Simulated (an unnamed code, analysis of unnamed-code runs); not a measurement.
## Zn3SbN3 (Cm), Zn_i hop between interstitial places: barriers by charge state

One jump of Zn in Zn3SbN3 (Cm) at several charges. The case: Zn_i hop between interstitial places.

Main program and level: analysis of the unnamed code runs 0.2.0; migration barriers of one hop by charge state from climbing-image bands, PBEsol; no image-charge correction, which largely cancels along a path.

## Step 1: Starting point

The cell holds 57 atoms: 25 Zn, 8 Sb and 24 N. Cell: a = 9.402 Å, b = 9.402 Å, c = 11.075 Å, α = 114.5°, β = 114.5°, γ = 88.1°. It derives from Zn3SbN3 (space group Cm). Nearest the centre at fractional (0.309, 0.393, 0.095): Zn57 at 0.94 Å, Zn16 at 2.01 Å, Zn8 at 2.02 Å, Sb11 at 2.44 Å, N20 at 2.63 Å, N12 at 2.71 Å, N7 at 2.75 Å, N21 at 2.80 Å.

Structure file:

```xyz
57
Lattice="6.7597 -6.5343 0.0061 6.7597 6.5343 0.0061 -6.3964 0.0000 9.0407" Properties=species:S:1:pos:R:3 pbc="T T T"
Zn   -0.4041    0.0000    3.9840
Zn    1.6064   -1.4483    2.1727
Zn    1.6064    1.4483    2.1727
Sb    3.1510    0.0000    4.5261
N    -0.0531    1.7319    3.1623
N    -0.0531   -1.7319    3.1623
N     1.4415    0.0000    0.8548
Zn   -3.6023    0.0000    8.5043
Zn   -1.5918   -1.4483    6.6930
Zn   -1.5918    1.4483    6.6930
Sb   -0.0471    0.0000    9.0464
N    -3.2513    1.7319    7.6827
N    -3.2513   -1.7319    7.6827
N    -1.7566    0.0000    5.3751
Zn    2.9758    3.2672    3.9871
Zn    4.9862    1.8189    2.1758
Zn    4.9862    4.7155    2.1758
Sb    6.5309    3.2672    4.5292
N     3.3267    4.9991    3.1654
N     3.3267    1.5352    3.1654
N     4.8214    3.2672    0.8578
Zn   -0.2224    3.2672    8.5074
Zn    1.7880    1.8189    6.6961
Zn    1.7880    4.7155    6.6961
Sb    3.3327    3.2672    9.0495
N     0.1286    4.9991    7.6857
N     0.1286    1.5352    7.6857
N     1.6232    3.2672    5.3782
Zn    2.9758   -3.2672    3.9871
Zn    4.9862   -4.7155    2.1758
Zn    4.9862   -1.8189    2.1758
Sb    6.5309   -3.2672    4.5292
N     3.3267   -1.5352    3.1654
N     3.3267   -4.9991    3.1654
N     4.8214   -3.2672    0.8578
Zn   -0.2224   -3.2672    8.5074
Zn    1.7880   -4.7155    6.6961
Zn    1.7880   -1.8189    6.6961
Sb    3.3327   -3.2672    9.0495
N     0.1286   -1.5352    7.6857
N     0.1286   -4.9991    7.6857
N     1.6232   -3.2672    5.3782
Zn    6.3557    0.0000    3.9901
Zn    8.3661   -1.4483    2.1788
Zn    8.3661    1.4483    2.1788
Sb    9.9108    0.0000    4.5322
N     6.7066    1.7319    3.1684
N     6.7066   -1.7319    3.1684
N     8.2013    0.0000    0.8609
Zn    3.1575    0.0000    8.5105
Zn    5.1679   -1.4483    6.6992
Zn    5.1679    1.4483    6.6992
Sb    6.7126    0.0000    9.0526
N     3.5084    1.7319    7.6888
N     3.5084   -1.7319    7.6888
N     5.0031    0.0000    5.3812
Zn    3.7657    0.0000    1.5349
```

The cell's shortest repeat is 9.4 Å.

## Step 2: The bands

Climbing-image bands with the unnamed code at one point at (¼, ¼, ¼), on 1 × NVIDIA GB200 with 32 threads of Arm Neoverse V2, shared host:

```tsv
charge	moment (μB)	images	iterations	energies along the band (eV)	time
+2	0	5	7	0.00, 0.18, 0.55, 0.81, 0.90, 0.89, 0.87	15 s
0	0	5	5	0.00, 0.08, 0.33, 0.62, 0.86, 0.95, 0.93	10 s
```

## Step 3: Barriers and rates

Arrhenius rates with an assumed prefactor of 1e13 per second. Hop rate against temperature:

```tsv
temperature (K)	charge +2 (1/s)	charge +0 (1/s)
200	2.4e-10	1.2e-11
300	0.00840	0.00113
400	49.3	11.0
600	2.9e5	1.1e5
800	2.2e7	1.0e7
1000	3.0e8	1.6e8
```

## Step 4: Results

```
barrier at charge plus 2 : 0.90 eV
barrier at charge 0      : 0.95 eV
```

**Reading.** The barrier is lowest at charge +2 (0.90 eV) and highest at 0 (0.95 eV). No image-charge correction is applied. The order of the top as a saddle was not checked for all atoms, so a bent path could be lower. Keep in mind: one k-point off the zone centre stands for the whole zone; spin–orbit coupling, which can matter with heavy atoms, is left out.

[Logs are printed without paths, hosts, clocks, repeated set-up lines and the standing remarks that a program may print on its own settings, such as how far it seeks lower states.]

[Hosts, paths, dates, database ids (printed as entryN), source tags and the programs' standing remarks are cut or masked in the printed files.]
